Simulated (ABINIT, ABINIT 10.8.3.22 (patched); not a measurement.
# Completion of the band sum in GW: SiC (Moissanite)

Wanted: gap and time of SiC (Moissanite) with truncated and completed band sums.

Main program and level: ABINIT 10.8.3.22 (patched build); LDA and many-body steps on it, plane waves.

## Step 1: Set-up

The structure is hexagonal, space group P6_3mc (No. 186). The conventional cell has a = 3.076 Å, b = 3.076 Å, c = 5.048 Å, α = 90.00°, β = 90.00°, γ = 120.00°. Si has 4 C at 1.87 to 1.94 Å nearest. Nearest to C lie 4 Si at 1.87 to 1.94 Å. Farther neighbours are not listed.

The cell and positions come from the Crystallography Open Database and are kept as given unless a step says otherwise.

## Step 2: Empty states on the mesh, 3×3×2 mesh, 71 bands

This step: ABINIT 10.8.3.22 (patched build); DFT, LDA, plane waves, norm-conserving pseudopotentials.

The sums over transitions need many empty states on a uniform mesh; this step solves for them.

run.abi

```
acell 3*1.0 Angstrom
rprim 
  3.075999999976 0.000000000005 0.000000000000
  -1.537999999993 2.663894142018 0.000000000000
  0.000000000000 0.000000000000 5.048000000000
ntypat 2
znucl 14 6
natom 4
typat 1 1 2 2
xred 
  0.333333333333 0.666666666667 0.000000000000
  0.666666666667 0.333333333333 0.500000000000
  0.333333333333 0.666666666667 0.385000000000
  0.666666666667 0.333333333333 0.885000000000
pp_dirpath "pseudos"
pseudos "Si.upf, C.upf"
ecut 37
ngkpt 3 3 2
nshiftk 1
shiftk 0 0 0
kptopt 1
chksymbreak 0
iscf -2
irdden 1
istwfk *1
nband 71
nbdbuf 6
tolwfr 1e-09
nstep 60
prtvol 0
indata_prefix "in"
outdata_prefix "out"
tmpdata_prefix "tmp"
```

The run is started by

```sh
> abinit run.abi > log
```

Numbers of over 12 decimals in the logs are rounded to 6 here.

Output:

```text
.Version 10.8.3.22 of ABINIT. v10.8.2 released Aug 2026.

 Symmetries : space group P6_3 m c (#186); Bravais hP (primitive hexag.)
[... echo of the input left out ...]
== DATASET  1 ==================================================================
-   mpi_nproc: 1, omp_nthreads: -1 (-1 if OMP is not activated)

--- !DatasetInfo
iteration_state: {dtset: 1, }
dimensions: {natom: 4, nkpt: 6, mband: 71, nsppol: 1, nspinor: 1, nspden: 1, mpw: 3018, }
cutoff_energies: {ecut:  37.0, pawecutdg:  -1.0, }
[...]
2.07001    2.10979    2.13670    2.24607    2.24607    2.25293    2.25293    2.28659
   2.30441    2.30441    2.39945    2.40165    2.43098    2.43098    2.47731    2.47731
   2.47789    2.50222    2.50504    2.50504    2.58274    2.58285    2.58788
 prteigrs : prtvol=0 or 1, do not print more k-points.

== END DATASET(S) ==============================================================
================================================================================

 -outvars: echo values of variables after computation  --------
            nband          71
             nkpt           6
          spgroup         186
 [... the other variables as echoed above ...]

 Calculation completed.
```

Run time: 20 s. Hardware: 1 MPI rank of Arm Neoverse V2, shared host; peak memory 0.08 GiB.

This step gave:

```yaml
gap: 2.222 eV
k_of_the_valence_top: 0, 0, 0
k_of_the_conduction_bottom: 0.3333, 0.3333, 0
least_direct_gap: 4.311 eV
k_points_computed: 6
lowest_point_of_the_top_converged_band_above_the_valence_top: 58.2963 eV
```

On this mesh the gap is 2.222 eV.

The density comes from a self-consistent run that is not shown.

## Step 3: Screening, 3×3×2 mesh, 65 bands, screening to 152.4 eV

The RPA dielectric matrix is built and inverted for each q.

This step: RPA screening on LDA, plane waves, norm-conserving pseudopotentials.

run.abi: that of step 2 with these lines changed.

```diff
@@ -22,10 +22,11 @@
 chksymbreak 0
-iscf -2
-irdden 1
 istwfk *1
-nband 71
-nbdbuf 6
-tolwfr 1e-09
-nstep 60
-prtvol 0
+occopt 1
+irdwfk 1
+optdriver 3
+nband 65
+ecuteps 5.6
+inclvkb 2
+awtr 1
+symchi 1
 indata_prefix "in"
```

The run is started by

```sh
> abinit run.abi > log
```

Output:

```text
.Version 10.8.3.22 of ABINIT. v10.8.2 released Aug 2026.

 Symmetries : space group P6_3 m c (#186); Bravais hP (primitive hexag.)
[... echo of the input left out ...]
== DATASET  1 ==================================================================
-   mpi_nproc: 1, omp_nthreads: -1 (-1 if OMP is not activated)

--- !DatasetInfo
iteration_state: {dtset: 1, }
dimensions: {natom: 4, nkpt: 6, mband: 65, nsppol: 1, nspinor: 1, nspden: 1, mpw: 3018, }
cutoff_energies: {ecut:  37.0, pawecutdg:  -1.0, }
electrons: {nelect:   1.60000000E+01, charge:   0.00000000E+00, occopt:   1.00000000E+00, tsmear:   1.00000000E-02, }

 SCREENING: Calculation of the susceptibility and dielectric matrices

 Based on a program developped by R.W. Godby, V. Olevano, G. Onida, and L. Reining.
 Incorporated in ABINIT by V. Olevano, G.-M. Rignanese, and M. Torrent.
.Using double precision arithmetic ; gwpc =  8

[... cell and pseudopotentials left out ...]
--------------------------------------------------------------------------------

 ==== K-mesh for the wavefunctions ====
 Number of points in the irreducible wedge :     6
[... list of points left out ...]
 Together with 12 symmetry operations and time-reversal symmetry
 yields    18 points in the full Brillouin Zone.

 ==== Q-mesh for the screening function ====
 Number of points in the irreducible wedge :     6
[... list of points left out ...]
 Together with 12 symmetry operations and time-reversal symmetry
 yields    18 points in the full Brillouin Zone.

 setmesh: FFT mesh size selected  =    20x   20x   40
          total number of points  =        16000

 vcoul_init : cutoff-mode = AUXILIARY_FUNCTION
 q-points for optical limit:   1
     1)      0.000010    0.000020    0.000030

- screening: taking advantage of time-reversal symmetry
- Maximum band index for partially occupied states nbvw = 8
- Remaining bands to be divided among processors   nbcw = 57
- Number of bands treated by each node ~57

 Number of electrons calculated from density =   16.0000; Expected =   16.0000
 average of density, n =  0.057319
 r_s =    1.6089
 omega_plasma =   23.0944 [eV]

 calculating chi0 at frequencies [eV] :
  1    0.000000E+00    0.000000E+00
  2    0.000000E+00    2.309436E+01

--------------------------------------------------------------------------------
  q-point number  1        q = ( 0.000000, 0.000000, 0.000000) [r.l.u.]
--------------------------------------------------------------------------------
[... chi0 elements left out ...]
 For q-point:  0.000010 0.000020 0.000030
  dielectric constant =   8.8023
  dielectric constant without local fields =   9.6360

  Average fulfillment of the sum rule on Im[epsilon] for q-point    1 :     72.98  [%]
[... wings left out ...]
  q-point number  2        q = ( 0.333333, 0.000000, 0.000000) [r.l.u.]
--------------------------------------------------------------------------------
[... chi0 elements left out ...]
  Average fulfillment of the sum rule on Im[epsilon] for q-point    2 :     79.06  [%]

 [... 4 further q-points ...]
```

It took 9.1 s on 1 MPI rank; peak memory 0.18 GiB.

Numbers from this step:

- ε∞ with local fields, on this mesh, along the program's q direction: 8.802
- the same without local fields: 9.636
- plasma frequency: 23.09 eV
- plane waves in the screening matrix: 161

Local fields lower ε∞ by 9 %. On a Γ-centred mesh this coarse the value itself is usually too large, while a short band sum pulls it down.

## Step 4: 65 bands

The self-energy is evaluated for the states that the input lists, and the levels follow from it, in one-shot runs by the linearised quasiparticle equation.

This step: G0W0 on LDA, plane waves, norm-conserving pseudopotentials.

run.abi: that of step 3 with these lines changed.

```diff
@@ -25,8 +25,19 @@
 irdwfk 1
-optdriver 3
+optdriver 4
 nband 65
+gwcalctyp 0
+ecutsigx 37
+symsigma 1
+nkptgw 3
+kptgw 
+  0.0000000000 0.0000000000 0.0000000000
+  0.3333333333 0.3333333333 0.0000000000
+  0.3333333333 0.0000000000 0.0000000000
+bdgw 
+  6 10
+  7 10
+  7 10
 ecuteps 5.6
-inclvkb 2
-awtr 1
-symchi 1
+irdscr 1
+ppmodel 1
 indata_prefix "in"
```

The run is started by

```sh
> abinit run.abi > log
```

Output:

```text
.Version 10.8.3.22 of ABINIT. v10.8.2 released Aug 2026.

 Symmetries : space group P6_3 m c (#186); Bravais hP (primitive hexag.)
[... echo of the input left out ...]
== DATASET  1 ==================================================================
-   mpi_nproc: 1, omp_nthreads: -1 (-1 if OMP is not activated)

--- !DatasetInfo
iteration_state: {dtset: 1, }
dimensions: {natom: 4, nkpt: 6, mband: 65, nsppol: 1, nspinor: 1, nspden: 1, mpw: 3018, }
cutoff_energies: {ecut:  37.0, pawecutdg:  -1.0, }
electrons: {nelect:   1.60000000E+01, charge:   0.00000000E+00, occopt:   1.00000000E+00, tsmear:   1.00000000E-02, }

 SIGMA: Calculation of the GW corrections

 Based on a program developped by R.W. Godby, V. Olevano, G. Onida, and L. Reining.
 Incorporated in ABINIT by V. Olevano, G.-M. Rignanese, and M. Torrent.
.Using double precision arithmetic ; gwpc =  8

[... cell and pseudopotentials left out ...]
--------------------------------------------------------------------------------

 ==== K-mesh for the wavefunctions ====
 Number of points in the irreducible wedge :     6
[... list of points left out ...]
 Together with 12 symmetry operations and time-reversal symmetry
 yields    18 points in the full Brillouin Zone.

 ==== Q-mesh for screening function ====
 Number of points in the irreducible wedge :     6
[... list of points left out ...]
 Together with 12 symmetry operations and time-reversal symmetry
 yields    18 points in the full Brillouin Zone.

 vcoul_init : cutoff-mode = AUXILIARY_FUNCTION
 q-points for optical limit:   1
     1)      0.000010    0.000020    0.000030
 setmesh: FFT mesh size selected  =    27x   27x   54
          total number of points  =        39366

 Number of electrons calculated from density =   16.0000; Expected =   16.0000
 average of density, n =  0.057319
 r_s =    1.6089
 omega_plasma =   23.0944 [eV]

 === KS Band Gaps ===
  >>>> For spin  1
   Minimum direct gap =   4.3111 [eV], located at k-point      :   0.3333  0.0000  0.0000
   Fundamental gap    =   2.2220 [eV], Top of valence bands at :   0.0000  0.0000  0.0000
                                       Bottom of conduction at :   0.3333  0.3333  0.0000
 SIGMA fundamental parameters:
 PLASMON POLE MODEL  1
 number of plane-waves for SigmaX                 2997
 number of plane-waves for SigmaC and W            161
 number of plane-waves for wavefunctions          2997
 number of bands                                    65
 number of independent spin polarizations            1
 number of spinorial components                      1
 number of k-points in IBZ                           6
 number of q-points in IBZ                           6
 number of symmetry operations                      12
 number of k-points in BZ                           18
 number of q-points in BZ                           18
 number of frequencies for dSigma/dE                 9
 frequency step for dSigma/dE [eV]                0.25
 number of omega for Sigma on real axis              0
 max omega for Sigma on real axis  [eV]           0.00
 zcut for avoiding poles [eV]                     0.10

 EPSILON^-1 parameters (SCR file):
 dimension of the eps^-1 matrix on file            161
 dimension of the eps^-1 matrix used               161
 number of plane-waves for wavefunctions          2997
 number of bands                                    65
 number of q-points in IBZ                           6
 number of frequencies                               2
 number of real frequencies                          1
 number of imag frequencies                          1

 matrix elements of self-energy operator (all in [eV])

 Perturbative Calculation

--- !SelfEnergy_ee
iteration_state: {dtset: 1, }
kpoint     : [   0.000,    0.000,    0.000, ]
spin       : 1
KS_gap     :    4.582
QP_gap     :    5.360
Delta_QP_KS:    0.777
data: !SigmaeeData |
     Band     E0 <VxcDFT>   SigX SigC(E0)      Z dSigC/dE  Sig(E)    E-E0       E
        6   7.133 -14.990 -17.767   2.697   0.796  -0.256 -15.054  -0.064   7.068
        7   7.133 -14.990 -17.767   2.697   0.796  -0.256 -15.054  -0.064   7.068
        8   7.406 -14.790 -16.951   2.215   0.799  -0.252 -14.747   0.043   7.449
        9  11.988 -12.231  -6.614  -4.599   0.807  -0.239 -11.410   0.821  12.809
       10  13.440 -12.726  -6.990  -4.781   0.798  -0.253 -11.964   0.762  14.202

--- !SelfEnergy_ee
iteration_state: {dtset: 1, }
kpoint     : [   0.333,    0.333,    0.000, ]
spin       : 1
KS_gap     :    6.273
QP_gap     :    7.290
Delta_QP_KS:    1.017
data: !SigmaeeData |
     Band     E0 <VxcDFT>   SigX SigC(E0)      Z dSigC/dE  Sig(E)    E-E0       E
        7   3.355 -12.968 -16.502   3.072   0.788  -0.269 -13.332  -0.365   2.990
[...]
--- !SelfEnergy_ee
iteration_state: {dtset: 1, }
kpoint     : [   0.333,    0.000,    0.000, ]
spin       : 1
KS_gap     :    4.311
QP_gap     :    5.242
Delta_QP_KS:    0.931
data: !SigmaeeData |
     Band     E0 <VxcDFT>   SigX SigC(E0)      Z dSigC/dE  Sig(E)    E-E0       E
[...]
8   6.203 -14.579 -17.688   2.857   0.794  -0.259 -14.779  -0.200   6.002
        9  10.514 -10.835  -5.676  -4.269   0.821  -0.218 -10.105   0.730  11.244
       10  12.172 -11.492  -6.132  -4.323   0.814  -0.229 -10.648   0.844  13.017

== END DATASET(S) ==============================================================
================================================================================

 -outvars: echo values of variables after computation  --------
           etotal      0.0000000000E+00
            nband          65
             nkpt           6
          spgroup         186
 [... the other variables as echoed above ...]

 Calculation completed.
```

It took 9.4 s on 1 MPI rank; peak memory 0.18 GiB.

Numbers from this step:

| Item | Value |
| --- | --- |
| G0W0 gap on the points computed | 2.832 eV |
| starting gap on the mesh | 2.222 eV |
| k of the valence top | 0, 0, 0 |
| k of the conduction bottom | 0.3333, 0.3333, 0 |
| Z at the valence top | 0.799 |
| Z at the conduction bottom | 0.828 |
| least direct G0W0 gap on the computed points | 5.242 eV |

The gap on the mesh goes from 2.22 eV to 2.83 eV, a correction of +0.61 eV.

## Step 5: Screening, 3×3×2 mesh, 16 bands, screening to 152.4 eV

This step: RPA screening on LDA, plane waves, norm-conserving pseudopotentials.

run.abi: that of step 4 with these lines changed.

```diff
@@ -25,19 +25,8 @@
 irdwfk 1
-optdriver 4
-nband 65
-gwcalctyp 0
-ecutsigx 37
-symsigma 1
-nkptgw 3
-kptgw 
-  0.0000000000 0.0000000000 0.0000000000
-  0.3333333333 0.3333333333 0.0000000000
-  0.3333333333 0.0000000000 0.0000000000
-bdgw 
-  6 10
-  7 10
-  7 10
+optdriver 3
+nband 16
 ecuteps 5.6
-irdscr 1
-ppmodel 1
+inclvkb 2
+awtr 1
+symchi 1
 indata_prefix "in"
```

The run is started by

```sh
> abinit run.abi > log
```

Output:

```text
.Version 10.8.3.22 of ABINIT. v10.8.2 released Aug 2026.

 Symmetries : space group P6_3 m c (#186); Bravais hP (primitive hexag.)
[... echo of the input left out ...]
== DATASET  1 ==================================================================
-   mpi_nproc: 1, omp_nthreads: -1 (-1 if OMP is not activated)

--- !DatasetInfo
iteration_state: {dtset: 1, }
dimensions: {natom: 4, nkpt: 6, mband: 16, nsppol: 1, nspinor: 1, nspden: 1, mpw: 3018, }
cutoff_energies: {ecut:  37.0, pawecutdg:  -1.0, }
electrons: {nelect:   1.60000000E+01, charge:   0.00000000E+00, occopt:   1.00000000E+00, tsmear:   1.00000000E-02, }

 SCREENING: Calculation of the susceptibility and dielectric matrices

 Based on a program developped by R.W. Godby, V. Olevano, G. Onida, and L. Reining.
 Incorporated in ABINIT by V. Olevano, G.-M. Rignanese, and M. Torrent.
.Using double precision arithmetic ; gwpc =  8

[... cell and pseudopotentials left out ...]
--------------------------------------------------------------------------------

 ==== K-mesh for the wavefunctions ====
 Number of points in the irreducible wedge :     6
[... list of points left out ...]
 Together with 12 symmetry operations and time-reversal symmetry
 yields    18 points in the full Brillouin Zone.

 ==== Q-mesh for the screening function ====
 Number of points in the irreducible wedge :     6
[... list of points left out ...]
 Together with 12 symmetry operations and time-reversal symmetry
 yields    18 points in the full Brillouin Zone.

 setmesh: FFT mesh size selected  =    20x   20x   40
          total number of points  =        16000

 vcoul_init : cutoff-mode = AUXILIARY_FUNCTION
 q-points for optical limit:   1
     1)      0.000010    0.000020    0.000030

- screening: taking advantage of time-reversal symmetry
- Maximum band index for partially occupied states nbvw = 8
- Remaining bands to be divided among processors   nbcw = 8
- Number of bands treated by each node ~8

 Number of electrons calculated from density =   16.0000; Expected =   16.0000
 average of density, n =  0.057319
 r_s =    1.6089
 omega_plasma =   23.0944 [eV]

 calculating chi0 at frequencies [eV] :
  1    0.000000E+00    0.000000E+00
  2    0.000000E+00    2.309436E+01

--------------------------------------------------------------------------------
  q-point number  1        q = ( 0.000000, 0.000000, 0.000000) [r.l.u.]
--------------------------------------------------------------------------------
[... chi0 elements left out ...]
 For q-point:  0.000010 0.000020 0.000030
  dielectric constant =   8.6729
  dielectric constant without local fields =   9.4055

  Average fulfillment of the sum rule on Im[epsilon] for q-point    1 :     23.54  [%]
[... wings left out ...]
  q-point number  2        q = ( 0.333333, 0.000000, 0.000000) [r.l.u.]
--------------------------------------------------------------------------------
[... chi0 elements left out ...]
  Average fulfillment of the sum rule on Im[epsilon] for q-point    2 :     34.49  [%]

 [... 4 further q-points ...]
```

It took 2.6 s on 1 MPI rank; peak memory 0.11 GiB.

Numbers from this step:

```yaml
eps_infinity_with_local_fields_on_this_mesh_along_the_program_s_q_direction: 8.673
the_same_without_local_fields: 9.405
plasma_frequency: 23.09 eV
plane_waves_in_the_screening_matrix: 161
```

(Part 1 of 2 ends here.)

[Paths, hosts, dates, memory and timing lines, banners, echoed tables and standing remarks are left out of the program output.]

[Logs are printed without paths, hosts, clocks, repeated set-up lines and the standing remarks that a program may print on its own settings, such as how far it seeks lower states.]

[Runs of the session that timed out or met a known fault of the program may be left out.]

[Hosts, paths, dates, database ids (printed as entryN), source tags and the programs' standing remarks are cut or masked in the printed files.]

[G0W0 gaps are taken among the corrected bands and points alone; a level outside them can change the order at an edge.]

[Where the unnamed code stands beside ABINIT at settings called matched, ABINIT's density can come from a denser mesh and the files from another edition; pairs whose starting gaps differed by over 0.03 eV were left out, so agreement reads better than it is.]
